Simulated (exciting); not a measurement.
# MgTe: the Te L₃ edge from the Bethe–Salpeter equation, part 2 of 3

Wanted: the near-edge spectrum and the bound core excitons at the Te L₃ edge of MgTe.

exciting sodium; X-ray absorption, core-level Bethe-Salpeter equation, exchange and statically screened direct term, Tamm-Dancoff, all-electron LAPW+lo PBEsol.

So far. Step 3 (A richer basis for the empty states): Against the first ground state the total energy moves by -7 meV an atom and the gap by 0.00 eV.

**4. Screening, kernels and BSE for Te atom 1**

The absorber has 4 Mg at 2.80 Å (tetrahedral, site symmetry -43m).

Contents of input.xml:

```
<input>
  <title>MgTe</title>
  <structure speciespath="." autormt="false" epslat="1.0e-5">
    <crystal>
      <basevect>0.0000000000 6.1075926112 6.1075926112</basevect>
      <basevect>6.1075926112 0.0000000000 6.1075926112</basevect>
      <basevect>6.1075926112 6.1075926112 0.0000000000</basevect>
    </crystal>
    <species speciesfile="Te.xml" rmt="2.300">
      <atom coord="0.2500000000 0.2500000000 0.2500000000"/>
    </species>
    <species speciesfile="Mg.xml" rmt="2.300">
      <atom coord="0.0000000000 0.0000000000 0.0000000000"/>
    </species>
  </structure>
  <groundstate do="skip" xctype="GGA_PBE_SOL" ngridk="4 4 4" rgkmax="7" gmaxvr="14" nempty="8" swidth="0.001" maxscl="100" epsengy="1e-5"/>
  <xs xstype="BSE" ngridk="4 4 4" ngridq="4 4 4" vkloff="0.097 0.273 0.493" rgkmax="7" nempty="29" gqmax="3" lmaxapwwf="5" lmaxemat="3" broad="0.05439" tevout="true">
    <energywindow intv="156.099 157.716" points="439"/>
    <screening screentype="full" nempty="50"/>
    <BSE xas="true" xasspecies="1" xasatom="1" xasedge="L3" bsetype="singlet" nstlxas="1 25"/>
    <qpointset>
      <qpoint>0 0 0</qpoint>
    </qpointset>
    <plan>
      <doonly task="xsgeneigvec"/>
      <doonly task="writepmatxs"/>
      <doonly task="scrgeneigvec"/>
      <doonly task="scrwritepmat"/>
      <doonly task="screen"/>
      <doonly task="scrcoulint"/>
    </plan>
  </xs>
</input>
```

Contents of input.xml for the exchange start (cutoff and plan only):

```
  gqmax="2"
  <plan>
    <doonly task="exccoulint"/>
  </plan>
```

Contents of input.xml for the last start (plan only):

```
  <plan>
    <doonly task="bse"/>
  </plan>
```

Launch:

```bash
OMP_NUM_THREADS=1 mpirun -n 4 exciting
OMP_NUM_THREADS=1 mpirun -n 4 exciting
OMP_NUM_THREADS=4 exciting
```

Numbers of over 12 decimals in the logs are rounded to 6 here.

What it wrote:

```text
| EXCITING SODIUM started for task xsgeneigvec ( 301)                          =
One-shot GS runs for BSE calculations
One-shot GS runs for k+qmt/2 grids
Info(xsgeneigvec): Generating eigenvectors for Q-point      1
Info(xsgeneigvec): Generation of eigenvectors finished
| EXCITING SODIUM started for task writepmatxs ( 320)                          =
Info(writepmatxs): Momentum matrix elements finished
| EXCITING SODIUM started for task scrgeneigvec ( 401)                         =
One-shot GS runs for BSE calculations
One-shot GS runs for k+qmt/2 grids
Info(xsgeneigvec): Generating eigenvectors for Q-point      1
Using screening GS parameters.
Info(xsgeneigvec): Generation of eigenvectors finished
| EXCITING SODIUM started for task scrwritepmat ( 420)                         =
Info(writepmatxs): Momentum matrix elements finished
Info(scrwritepmat): Momentum matrix elements for screening finished
| EXCITING SODIUM started for task screen ( 430)                               =
Info(screenlauncher): Calculating screening for unshifted q-grid.
Info(screenlauncher): Number of q points:      10
Info(screenlauncher): lowest (partially)  unoccupied state:     14
Info(screenlauncher): highest (partially) occupied state  :     13
Info(screenlauncher): number of occupied states considered:   13
Info(screenlauncher): number of unoccupied states considered:   51
Info(screenlauncher): Starting loop over q-points
Info(screenlauncher): Screening for unshifted q-grid finished
Info(screenlauncher): Screening finished
| EXCITING SODIUM started for task scrcoulint ( 440)                           =
Info(scrcoulintlauncher): Setting up screened Coulomb interaction matrix W.
Info(scrcoulintlauncher): Using momentum transfer vectors from list :   1 to  1
Info(scrcoulintlauncher): Calculating screened Coulomb interaction matrix W
Info(scrcoulintlauncher): Momentum transfer list index: iqmt=  1
Info(scrcoulintlauncher): Momentum transfer: vqmtl=   0.000   0.000   0.000
Info(scrcoulintlauncher): Calculating RR block of W
Info(scrcoulint): Inspecting occupations...
Info(setranges_modxs): Number of non-reduced k-points:       64
Info(setranges_modxs): Number of states considered:       43
Info(setranges_modxs): Number of (partially) occupied states:       36
Info(setranges_modxs): Highest (partially) occupied states:       13
Info(setranges_modxs): Number of (partially) unoccupied states:       30
Info(setranges_modxs): Lowest (partially) unoccupied states:       14
Info(scrcoulint): Selecting transitions...
Info(select_transitions): Inspecting transitions in the  band interval:
  lowest occupied state:   7
  highest occupied state:  10
  lowest unoccupied state:  14
  highest unoccupied state:  38
  Opening gap with a scissor of:      0.000/H      0.000/eV
Info(select_transitions): Number of participating transitions:    6400
Info(scrcoulint): Size of file SCCLI will be about     0.309944 GB
Info(scrcoulint): Using q-grid
Info(scrcoulint): Number of reduced q-points:     10
Info(scrcoulint): Number of non-reduced q-points:     64
Info(scrcoulint): Calculating W(G1,G2,qr) fourier coefficients
Info(scrcoulint): Calculating W matrix elements
Info(scrcoulintlauncher): Screened coulomb interaction finished for iqmt=   1
| EXCITING SODIUM started for task exccoulint ( 441)                           =
Info(exccoulintlauncher): Setting up exchange interaction matrix V.
Info(exccoulintlauncher): Using momentum transfer vectors from list :   1 to  1
Info(exccoulintlauncher):Calculating exchange interaction matrix V
Info(exccoulintlauncher): Momentum transfer list index: iqmt=  1
Info(exccoulintlauncher): Momentum transfer: vqmtl=   0.000   0.000   0.000
Info(exccoulintlauncher): Calculating RR block of V
Info(exccoulint): Inspecting occupations...
Info(setranges_modxs): Number of non-reduced k-points:       64
Info(setranges_modxs): Number of states considered:       43
Info(setranges_modxs): Number of (partially) occupied states:       36
Info(setranges_modxs): Highest (partially) occupied states:       13
Info(setranges_modxs): Number of (partially) unoccupied states:       30
Info(setranges_modxs): Lowest (partially) unoccupied states:       14
Info(exccoulint): Selecting transitions...
Info(select_transitions): Inspecting transitions in the  band interval:
  lowest occupied state:   7
  highest occupied state:  10
  lowest unoccupied state:  14
  highest unoccupied state:  38
  Opening gap with a scissor of:      0.000/H      0.000/eV
Info(select_transitions): Number of participating transitions:    6400
Info(exccoulint): Size of file EXCLI will be about     0.309944 GB
Info(exccoulint): Generating plane wave matrix elements for momentum transfer iqmt=   1
  Timing (in seconds)	   :     519.233
Info(exccoulint): Generating V matrix elements
Info(exccoulint): Zeroing Coulomb potential at G+qmt index:  1
Info(exccoulintlauncher): Exchange interaction finished for iqmt=   1
| EXCITING SODIUM started for task bse ( 445)                                  =
Info(bselauncher): Init time:    0.707588
Info(bselauncher): Setting up and diagonalizing BSE Hamiltonian.
Info(bselauncher): Using momentum transfer vectors from list :   1 to  1
Info(bselauncher): Distributing qmt-points over   1 processes.
Info(bselauncher): BSE type: singlet
Info(bselauncher): Momentum transfer list index: iqmt=  1
Info(bselauncher): Momentum transfer: vqmtl=   0.000   0.000   0.000
Info(bse): Inspecting occupations...
Info(setranges_modxs): Number of non-reduced k-points:       64
Info(setranges_modxs): Number of states considered:       43
Info(setranges_modxs): Number of (partially) occupied states:       36
Info(setranges_modxs): Highest (partially) occupied states:       13
Info(setranges_modxs): Number of (partially) unoccupied states:       30
Info(setranges_modxs): Lowest (partially) unoccupied states:       14
Info(select_transitions): Inspecting transitions in the  band interval:
  lowest occupied state:   7
  highest occupied state:  10
  lowest unoccupied state:  14
  highest unoccupied state:  38
  Opening gap with a scissor of:      0.000/H      0.000/eV
Info(select_transitions): Number of participating transitions:    6400
Info(bse): Selecting transitions...
Info(bse):bsegap (eV):  4260.266071
Info(bse): Assembling BSE matrix
  RR/RA blocks of global BSE-Hamiltonian:
  Size of the Hamiltonian:    6400
  Number of k-points:      64
  Distributing matrix to   1 processes
  Local matrix shape   6400 x  6400
Info(bse): max local RAM needed for BSE matrices ~     0.610352 GB
Info(setup_bse_block): Setting up RR part of hamiltonian
Info(setup_bse_block): Singlet spin state
Info(bse): Diagonalizing RR Hamiltonian (TDA)
Info(bse): Invoking Lapack routine ZHEEVR
      6400 eigen solutions found in the interval:
         i1=       1 i2=    6400
Info(bse): Writing excition energies and oscillator strengths to text file.
Info(makespectrum_dist): Making spectrum using formula for coupling with time reversed AR basis.
Info(makespectrum_dist): Using formalism for vanishing momentum transfer.
Info(writederived): Writing quantities derived from the macroscopic dielectric function.
Info(bselauncher): Spectrum finished for iqmt=  1
Info(bselauncher): All done for BSE type singlet
```

The job ended after 17 min (4 MPI ranks of Intel Xeon at 2.70GHz, shared host).

Wall time by task: xsgeneigvec 4 s, writepmatxs 6.7 s, scrgeneigvec 2.5 s, scrwritepmat 2.7 s, screen 52 s, scrcoulint 3.7 min, exccoulint 8.7 min, bse 3.9 min.

The Te L₃ spectrum of Te atom 1 (energy from the Kohn–Sham onset, core level to the lowest empty state found on the meshes used, 4259.68 eV; the ground-state mesh sets it, and the shifted mesh has its lowest transition 0.58 eV above it; Im ε scaled to the maximum of the singlet run; cut below the end of the band set):

```
E (eV)  Im ε
 -12.0  0.03
 -11.5  0.03
 -11.0  0.03
 -10.5  0.03
 -10.0  0.04
  -9.5  0.04
  -9.0  0.04
  -8.5  0.04
  -8.0  0.05
  -7.5  0.05
  -7.0  0.06
  -6.5  0.06
  -6.0  0.07
  -5.5  0.08
  -5.0  0.09
  -4.5  0.10
  -4.0  0.12
  -3.5  0.14
  -3.0  0.16
  -2.5  0.20
  -2.0  0.25
  -1.5  0.32
  -1.0  0.42
  -0.5  0.55
   0.0  0.69
   0.5  0.80
   1.0  0.84
   1.5  0.85
   2.0  0.85
   2.5  0.84
   3.0  0.82
   3.5  0.80
   4.0  0.79
   4.5  0.78
   5.0  0.78
   5.5  0.79
   6.0  0.80
   6.5  0.81
   7.0  0.85
   7.5  0.90
   8.0  0.96
   8.5  0.99
   9.0  1.00
   9.5  0.98
  10.0  0.96
  10.5  0.95
  11.0  0.93
  11.5  0.92
  12.0  0.90
  12.5  0.89
  13.0  0.87
  13.5  0.86
  14.0  0.85
  14.5  0.84
  15.0  0.83
  15.5  0.82
  16.0  0.82
  16.5  0.81
  17.0  0.80
  17.5  0.76
  18.0  0.73
  18.5  0.69
  19.0  0.67
  19.5  0.65
```

Maxima (height): 1.8 eV (0.85) and 8.7 eV (1.00).

The Hamiltonian has 6400 rows. The lowest groups of eigenvalues and the brightest ones, on the scale above (the program counts from the shifted mesh's onset, 0.58 eV higher). Core spinors bring spin-forbidden partners, so dark means forbidden by spin or by symmetry, and the shifted mesh splits states that symmetry would keep together:

```
energy (eV)  states within 10 meV  relative strength
     -0.157                     4               0.91
      0.137                     4               0.71
      0.203                     4               0.78
      0.273                     4               0.19
      0.343                     4               1.00
      0.435                     4               0.43
      0.473                     4               0.74
      0.513                     4               0.99
      0.539                     4               0.99
      8.274                     4               0.73
```

**5. Independent particles**

Changes to input.xml since step 4:

```diff
@@ -19,3 +19,3 @@
     <screening screentype="full" nempty="50"/>
-    <BSE xas="true" xasspecies="1" xasatom="1" xasedge="L3" bsetype="singlet" nstlxas="1 25"/>
+    <BSE xas="true" xasspecies="1" xasatom="1" xasedge="L3" bsetype="IP" nstlxas="1 25"/>
     <qpointset>
@@ -24,8 +24,3 @@
     <plan>
-      <doonly task="xsgeneigvec"/>
-      <doonly task="writepmatxs"/>
-      <doonly task="scrgeneigvec"/>
-      <doonly task="scrwritepmat"/>
-      <doonly task="screen"/>
-      <doonly task="scrcoulint"/>
+      <doonly task="bse"/>
     </plan>
```

Launch:

```bash
OMP_NUM_THREADS=4 exciting
```

What it wrote:

```text
| EXCITING SODIUM started for task bse ( 445)                                  =
Info(bselauncher): Init time:    0.799178
Info(bselauncher): Setting up and diagonalizing BSE Hamiltonian.
Info(bselauncher): Using momentum transfer vectors from list :   1 to  1
Info(bselauncher): Distributing qmt-points over   1 processes.
Info(bselauncher): BSE type: IP
Info(bselauncher): Momentum transfer list index: iqmt=  1
Info(bselauncher): Momentum transfer: vqmtl=   0.000   0.000   0.000
Info(bse): Inspecting occupations...
Info(setranges_modxs): Number of non-reduced k-points:       64
[...]
highest unoccupied state:  38
  Opening gap with a scissor of:      0.000/H      0.000/eV
Info(select_transitions): Number of participating transitions:    6400
Info(bse): Selecting transitions...
Info(bse):bsegap (eV):  4260.266071
Info(bse): IP requested, nothing much to do
Info(bse): Writing excition energies and oscillator strengths to text file.
Info(makespectrum_dist): Making spectrum using formula for coupling with time reversed AR basis.
Info(makespectrum_dist): Using formalism for vanishing momentum transfer.
Info(writederived): Writing quantities derived from the macroscopic dielectric function.
Info(bselauncher): Spectrum finished for iqmt=  1
Info(bselauncher): All done for BSE type IP
```

It took 3 s on 4 threads.

Maxima (height): 12.0 eV (0.96) and 17.5 eV (0.98). Against the singlet run the r.m.s. difference is 28 %. Moving the earlier curve by +2.9 eV leaves 13 %. The highest maximum lies at 17.5 eV (0.98), against 8.7 eV (1.00).

**6. Exchange alone**

Changes to input.xml since step 5:

```diff
@@ -19,3 +19,3 @@
     <screening screentype="full" nempty="50"/>
-    <BSE xas="true" xasspecies="1" xasatom="1" xasedge="L3" bsetype="IP" nstlxas="1 25"/>
+    <BSE xas="true" xasspecies="1" xasatom="1" xasedge="L3" bsetype="RPA" nstlxas="1 25"/>
     <qpointset>
```

Launch:

```bash
OMP_NUM_THREADS=4 exciting
```

What it wrote:

```text
| EXCITING SODIUM started for task bse ( 445)                                  =
Info(bselauncher): Init time:    0.661756
Info(bselauncher): Setting up and diagonalizing BSE Hamiltonian.
Info(bselauncher): Using momentum transfer vectors from list :   1 to  1
Info(bselauncher): Distributing qmt-points over   1 processes.
Info(bselauncher): BSE type: RPA
Info(bselauncher): Momentum transfer list index: iqmt=  1
Info(bselauncher): Momentum transfer: vqmtl=   0.000   0.000   0.000
Info(bse): Inspecting occupations...
Info(setranges_modxs): Number of non-reduced k-points:       64
[...]
Info(setup_bse_block): Setting up RR part of hamiltonian
Info(setup_bse_block): Using RPA approximation
Info(bse): Diagonalizing RR Hamiltonian (TDA)
Info(bse): Invoking Lapack routine ZHEEVR
      6400 eigen solutions found in the interval:
         i1=       1 i2=    6400
Info(bse): Writing excition energies and oscillator strengths to text file.
Info(makespectrum_dist): Making spectrum using formula for coupling with time reversed AR basis.
Info(makespectrum_dist): Using formalism for vanishing momentum transfer.
Info(writederived): Writing quantities derived from the macroscopic dielectric function.
Info(bselauncher): Spectrum finished for iqmt=  1
Info(bselauncher): All done for BSE type RPA
```

Wall time 5 min (4 threads).

Maxima (height): 12.0 eV (0.96) and 17.5 eV (0.98). The spectrum is that of the independent-particle run within 1 %.

[end of part 2 of 3]

[Banner, clock and machine lines of the logs are left out without a mark of their own.]

[Logs are printed without paths, hosts, clocks, repeated set-up lines and the standing remarks that a program may print on its own settings, such as how far it seeks lower states.]

[Hosts, paths, dates, database ids (printed as entryN), source tags and the programs' standing remarks are cut or masked in the printed files.]
